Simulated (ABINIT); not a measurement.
# Beyond one shot: CaF2 (Fluorite), part 4 of 4

Wanted: G0W0 and self-consistent gaps of CaF2 (Fluorite), with the cost of the cycles.

ABINIT 10.8.3; PBE and many-body steps on it, plane waves. Known limits of the many-body steps: not at the basis limit; coarse k mesh.

So far. Step 20 (Self-consistent COHSEX, cycle 6): Against the cycle before, the gap moves by −0.053 eV.

## Step 22: Screening, 4×4×4 mesh, 78 bands, screening to 136.1 eV

This step: RPA screening on PBE from quasiparticle energies and orbitals, plane waves, norm-conserving pseudopotentials.

run.abi

```
acell 3*1.0 Angstrom
rprim 
  0.000000000000 2.731000000000 2.731000000000
  2.731000000000 0.000000000000 2.731000000000
  2.731000000000 2.731000000000 -0.000000000000
ntypat 2
znucl 20 9
natom 3
typat 1 2 2
xred 
  0.000000000000 0.000000000000 0.000000000000
  0.250000000000 0.250000000000 0.250000000000
  0.750000000000 0.750000000000 0.750000000000
pp_dirpath "pseudos"
pseudos "Ca.upf, F.upf"
ecut 36
ngkpt 4 4 4
nshiftk 1
shiftk 0 0 0
kptopt 1
chksymbreak 0
istwfk *1
occopt 1
irdwfk 1
optdriver 3
nband 78
ecuteps 5
inclvkb 2
awtr 1
symchi 1
gwcalctyp 27
nfreqre 1
nfreqim 0
irdqps 1
nqptdm 7
qptdm 
  0.2500000000 0.0000000000 0.0000000000
  0.5000000000 0.0000000000 0.0000000000
  0.2500000000 0.2500000000 0.0000000000
  0.5000000000 0.2500000000 0.0000000000
  -0.2500000000 0.2500000000 0.0000000000
  0.5000000000 0.5000000000 0.0000000000
  -0.2500000000 0.5000000000 0.2500000000
indata_prefix "in"
outdata_prefix "out"
tmpdata_prefix "tmp"
```

mrgscr.stdin

```
2
merged
q0_SCR
out_SCR
1
```

Started as:

```bash
> OMP_NUM_THREADS=1 mpirun -n 4 abinit run.abi > log; mrgscr < mrgscr.stdin
```

The program printed:

```text
.Version 10.8.3 of ABINIT. v10.8.2 released Aug 2026.

 Symmetries : space group Fm -3 m (#225); Bravais cF (face-center cubic)
[... echo of the input left out ...]
== DATASET  1 ==================================================================
-   mpi_nproc: 4, omp_nthreads: 1 (-1 if OMP is not activated)

--- !DatasetInfo
iteration_state: {dtset: 1, }
dimensions: {natom: 3, nkpt: 8, mband: 78, nsppol: 1, nspinor: 1, nspden: 1, mpw: 2874, }
cutoff_energies: {ecut:  36.0, pawecutdg:  -1.0, }
[...]
q-point number  1        q = ( 0.250000, 0.000000, 0.000000) [r.l.u.]
--------------------------------------------------------------------------------
[... chi0 elements left out ...]
  Average fulfillment of the sum rule on Im[epsilon] for q-point    2 :     75.81  [%]

--------------------------------------------------------------------------------
  q-point number  2        q = ( 0.500000, 0.000000, 0.000000) [r.l.u.]
--------------------------------------------------------------------------------
[... chi0 elements left out ...]
  Average fulfillment of the sum rule on Im[epsilon] for q-point    3 :     68.64  [%]

 [... 5 further q-points ...]
```

Run time: 13 s. Hardware: 4 MPI ranks of Arm Neoverse V1, shared host; peak memory 0.6 GiB.

This step gave:

* plasma frequency: 28.50 eV
* plane waves in the screening matrix: 137

This screening reads the quasiparticle levels of the cycle before.

## Step 23: Self-consistent COHSEX, cycle 7

This step: self-consistent COHSEX on PBE, plane waves, norm-conserving pseudopotentials.

run.abi: that of step 22 with these lines changed.

```diff
@@ -24,14 +24,10 @@
 irdwfk 1
-optdriver 3
+optdriver 4
 nband 78
-ecuteps 5
-inclvkb 2
-awtr 1
-symchi 1
 gwcalctyp 27
-nfreqre 1
-nfreqim 0
-irdqps 1
-nqptdm 7
-qptdm 
+ecutsigx 36
+symsigma 0
+nkptgw 8
+kptgw 
+  0.0000000000 0.0000000000 0.0000000000
   0.2500000000 0.0000000000 0.0000000000
@@ -43,2 +39,15 @@
   -0.2500000000 0.5000000000 0.2500000000
+bdgw 
+  7 18
+  7 18
+  7 18
+  7 18
+  7 18
+  7 18
+  7 18
+  7 18
+ecuteps 5
+irdscr 1
+irdqps 1
+rhoqpmix 0.3
 indata_prefix "in"
```

Started as:

```bash
> OMP_NUM_THREADS=1 mpirun -n 4 abinit run.abi > log
```

The program printed:

```text
.Version 10.8.3 of ABINIT. v10.8.2 released Aug 2026.

 Symmetries : space group Fm -3 m (#225); Bravais cF (face-center cubic)
[... echo of the input left out ...]
== DATASET  1 ==================================================================
-   mpi_nproc: 4, omp_nthreads: 1 (-1 if OMP is not activated)

--- !DatasetInfo
iteration_state: {dtset: 1, }
dimensions: {natom: 3, nkpt: 8, mband: 78, nsppol: 1, nspinor: 1, nspden: 1, mpw: 2874, }
cutoff_energies: {ecut:  36.0, pawecutdg:  -1.0, }
[...]
.  kptgw no:  3; Maximum DeltaE = (  -0.015   0.000) for band index:  6
[...]
.  kptgw no:  7; Maximum DeltaE = (  -0.014  -0.000) for band index:  6
.  kptgw no:  8; Maximum DeltaE = (  -0.008   0.000) for band index:  6

== END DATASET(S) ==============================================================
================================================================================

 -outvars: echo values of variables after computation  --------
           etotal      0.0000000000E+00
            nband          78
             nkpt           8
          spgroup         225
 [... the other variables as echoed above ...]

 Calculation completed.
```

The job ended after 34 s (4 MPI ranks; peak memory 0.92 GiB; 2.3 min of CPU time).

This step gave:

```
quasiparticle gap on the mesh                         : 12.60 eV
gap of the density functional on the mesh             : 7.332 eV
k of the valence top                                  : 0.5, 0.5, 0
k of the conduction bottom                            : 0, 0, 0
least direct quasiparticle gap on the computed points : 12.93 eV
```

Against the cycle before, the gap moves by −0.032 eV.

## Step 24: Screening, 4×4×4 mesh, 78 bands, screening to 136.1 eV

This step: RPA screening on PBE, plane waves, norm-conserving pseudopotentials.

run.abi

```
acell 3*1.0 Angstrom
rprim 
  0.000000000000 2.731000000000 2.731000000000
  2.731000000000 0.000000000000 2.731000000000
  2.731000000000 2.731000000000 -0.000000000000
ntypat 2
znucl 20 9
natom 3
typat 1 2 2
xred 
  0.000000000000 0.000000000000 0.000000000000
  0.250000000000 0.250000000000 0.250000000000
  0.750000000000 0.750000000000 0.750000000000
pp_dirpath "pseudos"
pseudos "Ca.upf, F.upf"
ecut 36
ngkpt 4 4 4
nshiftk 1
shiftk 0 0 0
kptopt 1
chksymbreak 0
istwfk *1
occopt 1
irdwfk 1
optdriver 3
nband 78
ecuteps 5
inclvkb 2
awtr 1
symchi 1
gwcalctyp 27
nfreqre 1
nfreqim 0
mbpt_sciss 6.243 eV
nqptdm 1
qptdm 
  0 0 0
indata_prefix "in"
outdata_prefix "out"
tmpdata_prefix "tmp"
```

The program printed:

```text
.Version 10.8.3 of ABINIT. v10.8.2 released Aug 2026.

 Symmetries : space group Fm -3 m (#225); Bravais cF (face-center cubic)
[... echo of the input left out ...]
== DATASET  1 ==================================================================
-   mpi_nproc: 4, omp_nthreads: 1 (-1 if OMP is not activated)

--- !DatasetInfo
iteration_state: {dtset: 1, }
dimensions: {natom: 3, nkpt: 8, mband: 78, nsppol: 1, nspinor: 1, nspden: 1, mpw: 2874, }
cutoff_energies: {ecut:  36.0, pawecutdg:  -1.0, }
[...]
[... chi0 elements left out ...]
 For q-point:  0.000010 0.000020 0.000030
  dielectric constant =   1.8454
  dielectric constant without local fields =   1.9600

  Average fulfillment of the sum rule on Im[epsilon] for q-point    1 :     63.47  [%]
[... wings left out ...]
== END DATASET(S) ==============================================================
================================================================================

 -outvars: echo values of variables after computation  --------
           etotal      0.0000000000E+00
            nband          78
             nkpt           8
          spgroup         225
 [... the other variables as echoed above ...]

 Calculation completed.
```

Run time: 4.6 s. Hardware: 4 MPI ranks; peak memory 0.49 GiB.

Numbers from this step:

- ε∞ with local fields, on this mesh, along the program's q direction: 1.845
- the same without local fields: 1.96
- plasma frequency: 28.50 eV
- plane waves in the screening matrix: 137

This screening uses the functional's bands under a rigid shift, the mean opening of the cycle before.

## Step 25: Screening, 4×4×4 mesh, 78 bands, screening to 136.1 eV

This step: RPA screening on PBE from quasiparticle energies and orbitals, plane waves, norm-conserving pseudopotentials.

run.abi: that of step 24 with these lines changed.

```diff
@@ -33,6 +33,12 @@
 nfreqim 0
-mbpt_sciss 6.243 eV
-nqptdm 1
+irdqps 1
+nqptdm 7
 qptdm 
-  0 0 0
+  0.2500000000 0.0000000000 0.0000000000
+  0.5000000000 0.0000000000 0.0000000000
+  0.2500000000 0.2500000000 0.0000000000
+  0.5000000000 0.2500000000 0.0000000000
+  -0.2500000000 0.2500000000 0.0000000000
+  0.5000000000 0.5000000000 0.0000000000
+  -0.2500000000 0.5000000000 0.2500000000
 indata_prefix "in"
```

mrgscr.stdin is that of step 22.

Started as:

```bash
> OMP_NUM_THREADS=1 mpirun -n 4 abinit run.abi > log; mrgscr < mrgscr.stdin
```

The program printed:

```text
.Version 10.8.3 of ABINIT. v10.8.2 released Aug 2026.

 Symmetries : space group Fm -3 m (#225); Bravais cF (face-center cubic)
[... echo of the input left out ...]
== DATASET  1 ==================================================================
-   mpi_nproc: 4, omp_nthreads: 1 (-1 if OMP is not activated)

--- !DatasetInfo
iteration_state: {dtset: 1, }
dimensions: {natom: 3, nkpt: 8, mband: 78, nsppol: 1, nspinor: 1, nspden: 1, mpw: 2874, }
cutoff_energies: {ecut:  36.0, pawecutdg:  -1.0, }
[...]
q-point number  1        q = ( 0.250000, 0.000000, 0.000000) [r.l.u.]
--------------------------------------------------------------------------------
[... chi0 elements left out ...]
  Average fulfillment of the sum rule on Im[epsilon] for q-point    2 :     75.80  [%]

--------------------------------------------------------------------------------
  q-point number  2        q = ( 0.500000, 0.000000, 0.000000) [r.l.u.]
--------------------------------------------------------------------------------
[... chi0 elements left out ...]
  Average fulfillment of the sum rule on Im[epsilon] for q-point    3 :     68.63  [%]

 [... 5 further q-points ...]
```

Elapsed: 13 s, on 4 MPI ranks; peak memory 0.6 GiB; 50 s of CPU time.

This step gave:

```yaml
plasma_frequency: 28.50 eV
plane_waves_in_the_screening_matrix: 137
```

This screening reads the quasiparticle levels of the cycle before.

## Step 26: Self-consistent COHSEX, cycle 8

This step: self-consistent COHSEX on PBE, plane waves, norm-conserving pseudopotentials.

run.abi: that of step 25 with these lines changed.

```diff
@@ -24,14 +24,10 @@
 irdwfk 1
-optdriver 3
+optdriver 4
 nband 78
-ecuteps 5
-inclvkb 2
-awtr 1
-symchi 1
 gwcalctyp 27
-nfreqre 1
-nfreqim 0
-irdqps 1
-nqptdm 7
-qptdm 
+ecutsigx 36
+symsigma 0
+nkptgw 8
+kptgw 
+  0.0000000000 0.0000000000 0.0000000000
   0.2500000000 0.0000000000 0.0000000000
@@ -43,2 +39,15 @@
   -0.2500000000 0.5000000000 0.2500000000
+bdgw 
+  7 18
+  7 18
+  7 18
+  7 18
+  7 18
+  7 18
+  7 18
+  7 18
+ecuteps 5
+irdscr 1
+irdqps 1
+rhoqpmix 0.3
 indata_prefix "in"
```

Started as:

```bash
> OMP_NUM_THREADS=1 mpirun -n 4 abinit run.abi > log
```

The program printed:

```text
.Version 10.8.3 of ABINIT. v10.8.2 released Aug 2026.

 Symmetries : space group Fm -3 m (#225); Bravais cF (face-center cubic)
[... echo of the input left out ...]
== DATASET  1 ==================================================================
-   mpi_nproc: 4, omp_nthreads: 1 (-1 if OMP is not activated)

--- !DatasetInfo
iteration_state: {dtset: 1, }
dimensions: {natom: 3, nkpt: 8, mband: 78, nsppol: 1, nspinor: 1, nspden: 1, mpw: 2874, }
cutoff_energies: {ecut:  36.0, pawecutdg:  -1.0, }
[...]
.  kptgw no:  3; Maximum DeltaE = (  -0.008  -0.000) for band index:  6
[...]
.  kptgw no:  7; Maximum DeltaE = (  -0.008   0.000) for band index:  6
.  kptgw no:  8; Maximum DeltaE = (  -0.005   0.000) for band index:  6

== END DATASET(S) ==============================================================
================================================================================

 -outvars: echo values of variables after computation  --------
           etotal      0.0000000000E+00
            nband          78
             nkpt           8
          spgroup         225
 [... the other variables as echoed above ...]

 Calculation completed.
```

Elapsed: 34 s, on 4 MPI ranks; peak memory 0.92 GiB; 2.2 min of CPU time.

Numbers from this step:

| Property | Result |
| --- | --- |
| quasiparticle gap on the mesh | 12.58 eV |
| gap of the density functional on the mesh | 7.332 eV |
| k of the valence top | 0.5, 0.5, 0 |
| k of the conduction bottom | 0, 0, 0 |
| least direct quasiparticle gap on the computed points | 12.92 eV |

Against the cycle before, the gap moves by −0.015 eV.

## Step 27: Screening, 4×4×4 mesh, 78 bands, screening to 136.1 eV

This step: RPA screening on PBE, plane waves, norm-conserving pseudopotentials.

run.abi

```
acell 3*1.0 Angstrom
rprim 
  0.000000000000 2.731000000000 2.731000000000
  2.731000000000 0.000000000000 2.731000000000
  2.731000000000 2.731000000000 -0.000000000000
ntypat 2
znucl 20 9
natom 3
typat 1 2 2
xred 
  0.000000000000 0.000000000000 0.000000000000
  0.250000000000 0.250000000000 0.250000000000
  0.750000000000 0.750000000000 0.750000000000
pp_dirpath "pseudos"
pseudos "Ca.upf, F.upf"
ecut 36
ngkpt 4 4 4
nshiftk 1
shiftk 0 0 0
kptopt 1
chksymbreak 0
istwfk *1
occopt 1
irdwfk 1
optdriver 3
nband 78
ecuteps 5
inclvkb 2
awtr 1
symchi 1
gwcalctyp 27
nfreqre 1
nfreqim 0
mbpt_sciss 6.228 eV
nqptdm 1
qptdm 
  0 0 0
indata_prefix "in"
outdata_prefix "out"
tmpdata_prefix "tmp"
```

The program printed:

```text
.Version 10.8.3 of ABINIT. v10.8.2 released Aug 2026.

 Symmetries : space group Fm -3 m (#225); Bravais cF (face-center cubic)
[... echo of the input left out ...]
== DATASET  1 ==================================================================
-   mpi_nproc: 4, omp_nthreads: 1 (-1 if OMP is not activated)

--- !DatasetInfo
iteration_state: {dtset: 1, }
dimensions: {natom: 3, nkpt: 8, mband: 78, nsppol: 1, nspinor: 1, nspden: 1, mpw: 2874, }
cutoff_energies: {ecut:  36.0, pawecutdg:  -1.0, }
[...]
[... chi0 elements left out ...]
 For q-point:  0.000010 0.000020 0.000030
  dielectric constant =   1.8459
  dielectric constant without local fields =   1.9606

  Average fulfillment of the sum rule on Im[epsilon] for q-point    1 :     63.44  [%]
[... wings left out ...]
== END DATASET(S) ==============================================================
================================================================================

 -outvars: echo values of variables after computation  --------
           etotal      0.0000000000E+00
            nband          78
             nkpt           8
          spgroup         225
 [... the other variables as echoed above ...]

 Calculation completed.
```

Elapsed: 4.6 s, on 4 MPI ranks; peak memory 0.5 GiB; 18 s of CPU time.

Numbers from this step:

- ε∞ with local fields, on this mesh, along the program's q direction: 1.846
- the same without local fields: 1.961
- plasma frequency: 28.50 eV
- plane waves in the screening matrix: 137

This screening uses the functional's bands under a rigid shift, the mean opening of the cycle before.

## Step 28: Screening, 4×4×4 mesh, 78 bands, screening to 136.1 eV

This step: RPA screening on PBE from quasiparticle energies and orbitals, plane waves, norm-conserving pseudopotentials.

run.abi: that of step 27 with these lines changed.

```diff
@@ -33,6 +33,12 @@
 nfreqim 0
-mbpt_sciss 6.228 eV
-nqptdm 1
+irdqps 1
+nqptdm 7
 qptdm 
-  0 0 0
+  0.2500000000 0.0000000000 0.0000000000
+  0.5000000000 0.0000000000 0.0000000000
+  0.2500000000 0.2500000000 0.0000000000
+  0.5000000000 0.2500000000 0.0000000000
+  -0.2500000000 0.2500000000 0.0000000000
+  0.5000000000 0.5000000000 0.0000000000
+  -0.2500000000 0.5000000000 0.2500000000
 indata_prefix "in"
```

mrgscr.stdin is that of step 25.

Started as:

```bash
> OMP_NUM_THREADS=1 mpirun -n 4 abinit run.abi > log; mrgscr < mrgscr.stdin
```

The program printed:

```text
.Version 10.8.3 of ABINIT. v10.8.2 released Aug 2026.

 Symmetries : space group Fm -3 m (#225); Bravais cF (face-center cubic)
[... echo of the input left out ...]
== DATASET  1 ==================================================================
-   mpi_nproc: 4, omp_nthreads: 1 (-1 if OMP is not activated)

--- !DatasetInfo
iteration_state: {dtset: 1, }
dimensions: {natom: 3, nkpt: 8, mband: 78, nsppol: 1, nspinor: 1, nspden: 1, mpw: 2874, }
cutoff_energies: {ecut:  36.0, pawecutdg:  -1.0, }
[...]
q-point number  1        q = ( 0.250000, 0.000000, 0.000000) [r.l.u.]
--------------------------------------------------------------------------------
[... chi0 elements left out ...]
  Average fulfillment of the sum rule on Im[epsilon] for q-point    2 :     75.79  [%]

--------------------------------------------------------------------------------
  q-point number  2        q = ( 0.500000, 0.000000, 0.000000) [r.l.u.]
--------------------------------------------------------------------------------
[... chi0 elements left out ...]
  Average fulfillment of the sum rule on Im[epsilon] for q-point    3 :     68.63  [%]

 [... 5 further q-points ...]
```

Run time: 13 s. Hardware: 4 MPI ranks; peak memory 0.6 GiB; 51 s of CPU time.

This step gave:

```
plasma frequency                    : 28.50 eV
plane waves in the screening matrix : 137
```

This screening reads the quasiparticle levels of the cycle before.

## Step 29: Self-consistent COHSEX, cycle 9

This step: self-consistent COHSEX on PBE, plane waves, norm-conserving pseudopotentials.

run.abi: that of step 28 with these lines changed.

```diff
@@ -24,14 +24,10 @@
 irdwfk 1
-optdriver 3
+optdriver 4
 nband 78
-ecuteps 5
-inclvkb 2
-awtr 1
-symchi 1
 gwcalctyp 27
-nfreqre 1
-nfreqim 0
-irdqps 1
-nqptdm 7
-qptdm 
+ecutsigx 36
+symsigma 0
+nkptgw 8
+kptgw 
+  0.0000000000 0.0000000000 0.0000000000
   0.2500000000 0.0000000000 0.0000000000
@@ -43,2 +39,15 @@
   -0.2500000000 0.5000000000 0.2500000000
+bdgw 
+  7 18
+  7 18
+  7 18
+  7 18
+  7 18
+  7 18
+  7 18
+  7 18
+ecuteps 5
+irdscr 1
+irdqps 1
+rhoqpmix 0.3
 indata_prefix "in"
```

Started as:

```bash
> OMP_NUM_THREADS=1 mpirun -n 4 abinit run.abi > log
```

The program printed:

```text
.Version 10.8.3 of ABINIT. v10.8.2 released Aug 2026.

 Symmetries : space group Fm -3 m (#225); Bravais cF (face-center cubic)
[... echo of the input left out ...]
== DATASET  1 ==================================================================
-   mpi_nproc: 4, omp_nthreads: 1 (-1 if OMP is not activated)

--- !DatasetInfo
iteration_state: {dtset: 1, }
dimensions: {natom: 3, nkpt: 8, mband: 78, nsppol: 1, nspinor: 1, nspden: 1, mpw: 2874, }
cutoff_energies: {ecut:  36.0, pawecutdg:  -1.0, }
[...]
.  kptgw no:  3; Maximum DeltaE = (   0.004   0.000) for band index: 12
[...]
.  kptgw no:  7; Maximum DeltaE = (   0.004   0.000) for band index: 10
.  kptgw no:  8; Maximum DeltaE = (   0.004  -0.000) for band index: 11

== END DATASET(S) ==============================================================
================================================================================

 -outvars: echo values of variables after computation  --------
           etotal      0.0000000000E+00
            nband          78
             nkpt           8
          spgroup         225
 [... the other variables as echoed above ...]

 Calculation completed.
```

Wall time 36 s (4 MPI ranks); peak memory 0.92 GiB.

Numbers from this step:

```
quasiparticle gap on the mesh                         : 12.58 eV
gap of the density functional on the mesh             : 7.332 eV
k of the valence top                                  : 0.5, 0.5, 0
k of the conduction bottom                            : 0, 0, 0
least direct quasiparticle gap on the computed points : 12.91 eV
```

Against the cycle before, the gap moves by −0.008 eV.

## Step 30: The runs together

Times are wall times on 4 MPI ranks of Arm Neoverse V1, shared host, good to a factor of about two. A run's time includes the screening step that it read.

| run | mesh | bands | screening cutoff (eV) | DFT gap (eV) | gap on the mesh (eV) | direct (eV) | ε∞ used | time |
| --- | --- | --- | --- | --- | --- | --- | --- | --- |
| G0W0 | 4×4×4 | 78 | 136.1 | 7.332 | 10.236 | 10.560 | 2.18 | 21 s |
| self-consistent COHSEX, cycle 1 | 4×4×4 | 78 | 136.1 | 7.332 | 11.681 | 12.012 | 2.18 | 49 s |
| self-consistent COHSEX, cycle 2 | 4×4×4 | 78 | 136.1 | 7.332 | 12.661 | 12.985 | 1.88 | 51 s |
| self-consistent COHSEX, cycle 3 | 4×4×4 | 78 | 136.1 | 7.332 | 12.798 | 13.125 | 1.84 | 51 s |
| self-consistent COHSEX, cycle 4 | 4×4×4 | 78 | 136.1 | 7.332 | 12.753 | 13.083 | 1.84 | 51 s |
| self-consistent COHSEX, cycle 5 | 4×4×4 | 78 | 136.1 | 7.332 | 12.684 | 13.016 | 1.84 | 51 s |
| self-consistent COHSEX, cycle 6 | 4×4×4 | 78 | 136.1 | 7.332 | 12.631 | 12.964 | 1.84 | 51 s |
| self-consistent COHSEX, cycle 7 | 4×4×4 | 78 | 136.1 | 7.332 | 12.599 | 12.933 | 1.84 | 51 s |
| self-consistent COHSEX, cycle 8 | 4×4×4 | 78 | 136.1 | 7.332 | 12.584 | 12.918 | 1.85 | 51 s |
| self-consistent COHSEX, cycle 9 | 4×4×4 | 78 | 136.1 | 7.332 | 12.576 | 12.911 | 1.85 | 53 s |

## Step 31: Outcome

```yaml
g0w0: 10.236 eV
self_consistent_cohsex_cycle_1: 11.681 eV
self_consistent_cohsex_cycle_2: 12.661 eV
self_consistent_cohsex_cycle_3: 12.798 eV
self_consistent_cohsex_cycle_4: 12.753 eV
self_consistent_cohsex_cycle_5: 12.684 eV
self_consistent_cohsex_cycle_6: 12.631 eV
self_consistent_cohsex_cycle_7: 12.599 eV
self_consistent_cohsex_cycle_8: 12.584 eV
self_consistent_cohsex_cycle_9: 12.576 eV
known_limits: not at the basis limit; coarse k mesh
```

**Reading.** Only the bands that the input lists are updated; the others, empty or deep, keep the functional's energies or take a rigid shift. Self-consistent COHSEX ends at 12.58 eV, +2.34 eV from G0W0, after 9 cycles that took 7.4 min beside the first screening; the last moved the gap by 0.008 eV. Bands and cutoff are finite, so the gap is not at the basis limit. The miss can reach some tenths of an eV and take either sign; the mesh is an error of its own. The 4×4×4 mesh is coarse for this cell, which bears on the long-range parts of exchange and screening. In the updated screening the q = 0 part is built from Kohn-Sham bands under a rigid shift, the other q from the quasiparticle levels.

[Paths, hosts, dates, memory and timing lines, banners, echoed tables and standing remarks are left out of the program output.]

[Logs are printed without paths, hosts, clocks, repeated set-up lines and the standing remarks that a program may print on its own settings, such as how far it seeks lower states.]

[Runs of the session that timed out or met a known fault of the program may be left out.]

[Hosts, paths, dates, database ids (printed as entryN), source tags and the programs' standing remarks are cut or masked in the printed files.]

[G0W0 gaps are taken among the corrected bands and points alone; a level outside them can change the order at an edge.]

[Where the unnamed code stands beside ABINIT at settings called matched, ABINIT's density can come from a denser mesh and the files from another edition; pairs whose starting gaps differed by over 0.03 eV were left out, so agreement reads better than it is.]
